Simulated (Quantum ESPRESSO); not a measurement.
# Fixed-spin-moment curve of CrB2, part 2 of 2

Wanted: E(M) for CrB2 from a parallel start.

Quantum ESPRESSO 7.5; PBE; plane waves with GBRV 1.5 PBE potentials, no spin-orbit coupling.

So far, absolute magnetization (μB): step 2 (No moment imposed) 1.39.

## 4. Moment fixed at 0.189 μB

The input, pw.py:

```python
from ase import Atoms
from ase.calculators.espresso import Espresso, EspressoProfile

atoms = Atoms(['Cr', 'B', 'B'],
    cell=[[2.97, 0.0, 0.0],
         [-1.485, 2.57209545, 0.0],
         [0.0, 0.0, 3.07]],
    scaled_positions=[[0.0, 0.0, 0.0],
         [0.33333333, 0.66666667, 0.5],
         [0.66666667, 0.33333333, 0.5]],
    pbc=True,
    magmoms=[0.189, 0.0, 0.0])
input_data = {
    'control': {'calculation': 'scf', 'prefix': 'pwscf', 'outdir': './tmp', 'disk_io': 'nowf', 'tprnfor': True, 'tstress': True},
    'system': {'ecutwfc': 40.0, 'ecutrho': 280.0, 'nbnd': 18, 'occupations': 'smearing', 'smearing': 'fd', 'degauss': 0.00734986, 'nspin': 2, 'tot_magnetization': 0.189},
    'electrons': {'conv_thr': 6e-09, 'electron_maxstep': 150, 'mixing_beta': 0.3},
}
atoms.calc = Espresso(
    profile=EspressoProfile(command='mpirun -n 2 pw.x -nk 2', pseudo_dir='pseudo'),
    pseudopotentials={'Cr': 'cr_pbe_v1.5.uspp.F.UPF', 'B': 'b_pbe_v1.4.uspp.F.UPF'},
    input_data=input_data,
    kpts=(10, 10, 10),
    koffset=(0, 0, 0))
energy = atoms.get_potential_energy(force_consistent=True)
print(f'free energy: {energy:.6f} eV')
print('site moments (muB):', atoms.get_magnetic_moments().round(3))
```

Run with:

```bash
> OMP_NUM_THREADS=1 python3 pw.py > pw.log
```

The log of the run:

```text
     [... lines left out ...]
free energy: -2562.673387 eV
site moments (muB): [ 0.178 -0.001 -0.001]
--- espresso.pwo ---
Program PWSCF v.7.5 starts
     [... lines left out ...]
     number of atoms/cell      =            3
     [... lines left out ...]
     number of electrons       =        20.00 (up:  10.09, down:   9.91)
     number of Kohn-Sham states=           18
     kinetic-energy cutoff     =      40.0000  Ry
     charge density cutoff     =     280.0000  Ry
     scf convergence threshold =      6.0E-09
     [... lines left out ...]
     24 Sym. Ops., with inversion, found
     [... lines left out ...]
     number of k points=    84  Fermi-Dirac smearing, width (Ry)=  0.0073
     [... lines left out ...]
     iteration # 15     ecut=    40.00 Ry     beta= 0.30
     [... lines left out ...]
     Magnetic moment per site  (integrated on atomic sphere of radius R)
     atom   1 (R=0.320)  charge= 11.8038  magn=  0.1777
     atom   2 (R=0.238)  charge=  1.3323  magn= -0.0009
     atom   3 (R=0.238)  charge=  1.3323  magn= -0.0009
     [... lines left out ...]
     the spin up/dw Fermi energies are    16.5600   16.6881 ev
!    total energy              =    -188.35303635 Ry
     estimated scf accuracy    <          2.9E-10 Ry
     smearing contrib. (-TS)   =      -0.00630045 Ry
     [... lines left out ...]
     total magnetization       =     0.19 Bohr mag/cell
     absolute magnetization    =     0.21 Bohr mag/cell
     convergence has been achieved in  15 iterations
     [... lines left out ...]
     Total force =     0.000000     Total SCF correction =     0.000000
     [... lines left out ...]
          total   stress  (Ry/bohr**3)                   (kbar)     P=      -83.71
     [... lines left out ...]
```

Wall time 14 s (2 MPI ranks of Intel Xeon 6975P-C (Granite Rapids), shared host); peak memory 0.27 GiB.

Spin moment in the atom's sphere by atom:

```csv
atom,spin moment in the atom's sphere (μB)
Cr1,0.178
B2,-0.001
B3,-0.001
```

Numbers from this step:

```
magnetization                                 : 0.189 μB
absolute magnetization                        : 0.206 μB
half the difference of the two Fermi energies : -64 meV
```

## 5. Moment fixed at 0.377 μB

Changes to pw.py since step 4:

```diff
@@ -11,6 +11,6 @@
     pbc=True,
-    magmoms=[0.189, 0.0, 0.0])
+    magmoms=[0.377, 0.0, 0.0])
 input_data = {
     'control': {'calculation': 'scf', 'prefix': 'pwscf', 'outdir': './tmp', 'disk_io': 'nowf', 'tprnfor': True, 'tstress': True},
-    'system': {'ecutwfc': 40.0, 'ecutrho': 280.0, 'nbnd': 18, 'occupations': 'smearing', 'smearing': 'fd', 'degauss': 0.00734986, 'nspin': 2, 'tot_magnetization': 0.189},
+    'system': {'ecutwfc': 40.0, 'ecutrho': 280.0, 'nbnd': 18, 'occupations': 'smearing', 'smearing': 'fd', 'degauss': 0.00734986, 'nspin': 2, 'tot_magnetization': 0.377},
     'electrons': {'conv_thr': 6e-09, 'electron_maxstep': 150, 'mixing_beta': 0.3},
```

Run with:

```bash
> OMP_NUM_THREADS=1 python3 pw.py > pw.log
```

The log of the run:

```text
     [... lines left out ...]
free energy: -2562.688325 eV
site moments (muB): [ 0.355 -0.002 -0.002]
--- espresso.pwo ---
Program PWSCF v.7.5 starts
     [... lines left out ...]
     number of atoms/cell      =            3
     [... lines left out ...]
     number of electrons       =        20.00 (up:  10.19, down:   9.81)
     number of Kohn-Sham states=           18
     kinetic-energy cutoff     =      40.0000  Ry
     charge density cutoff     =     280.0000  Ry
     scf convergence threshold =      6.0E-09
     [... lines left out ...]
     24 Sym. Ops., with inversion, found
     [... lines left out ...]
     number of k points=    84  Fermi-Dirac smearing, width (Ry)=  0.0073
     [... lines left out ...]
     iteration # 15     ecut=    40.00 Ry     beta= 0.30
     [... lines left out ...]
     Magnetic moment per site  (integrated on atomic sphere of radius R)
     atom   1 (R=0.320)  charge= 11.8052  magn=  0.3549
     atom   2 (R=0.238)  charge=  1.3323  magn= -0.0020
     atom   3 (R=0.238)  charge=  1.3323  magn= -0.0020
     [... lines left out ...]
     the spin up/dw Fermi energies are    16.5184   16.6957 ev
!    total energy              =    -188.35413423 Ry
     estimated scf accuracy    <          3.2E-09 Ry
     smearing contrib. (-TS)   =      -0.00579357 Ry
     [... lines left out ...]
     total magnetization       =     0.38 Bohr mag/cell
     absolute magnetization    =     0.40 Bohr mag/cell
     convergence has been achieved in  15 iterations
     [... lines left out ...]
     Total force =     0.000000     Total SCF correction =     0.000000
     [... lines left out ...]
          total   stress  (Ry/bohr**3)                   (kbar)     P=      -79.77
     [... lines left out ...]
```

Elapsed: 14 s, on 2 MPI ranks; peak memory 0.27 GiB; 28 s of CPU time.

This step gave:

```
magnetization                                 : 0.377 μB
absolute magnetization                        : 0.397 μB
half the difference of the two Fermi energies : -88.7 meV
largest moment                                : 0.3549 μB
```

## 6. E(M)

The runs not shown differ in the target, the start and the number of states alone. The point at 1.29 μB is the free run, entered with slope zero.

The energy over the lowest by total spin moment:

```csv
total spin moment (μB a cell),energy over the lowest (meV a cell)
0.000,70.6
0.189,64.0
0.377,49.0
0.566,32.6
0.754,19.1
0.943,8.98
1.132,2.12
1.286,0
1.320,0.109
1.509,4.92
1.697,17.5
1.886,44.1
```

dE/dM against total spin moment:

```csv
total spin moment (μB a cell),dE/dM (meV/μB)
0.000,0.430
0.189,-64.0
0.377,-88.7
0.566,-81.5
0.754,-61.9
0.943,-45.4
1.132,-25.8
1.286,0
1.320,6.57
1.509,44.6
1.697,94.3
1.886,200
```

The largest site moment by total spin moment:

```csv
total spin moment (μB a cell),largest site moment (μB)
0.000,6.1e-5
0.189,0.178
0.377,0.355
0.566,0.533
0.754,0.713
0.943,0.895
1.132,1.08
1.286,1.22
1.320,1.26
1.509,1.43
1.697,1.60
1.886,1.77
```

## 7. Outcome

```yaml
moment_of_the_free_run: 1.29 μB a cell
energy_at_zero_total_moment: 70.6 meV a cell over the lowest
delta_e_delta_m2_from_the_lowest_point_to_1p51_and_to_1p13_mu_b: 99 and 89 meV/μB²
```

In words: At zero total moment the site moments vanish, so the 71 meV a cell is the energy of forming them. The points show one minimum alone. The cell holds one seeded atom, so opposed orders, which may lie lower, cannot form in it. Energies are free energies at an electronic temperature of 1160 K, which lowers moments and differences where the moments are itinerant.

[Logs and program files are shortened in this print: banners, set-up blocks, solver, clock and traceback lines can be left out without a mark of their own.]

[Logs are printed without paths, hosts, clocks, repeated set-up lines and the standing remarks that a program may print on its own settings, such as how far it seeks lower states.]

[Hosts, paths, dates, database ids (printed as entryN), source tags and the programs' standing remarks are cut or masked in the printed files.]

[Where a cell is said to come from a database of computed structures, the database is the Materials Project.]
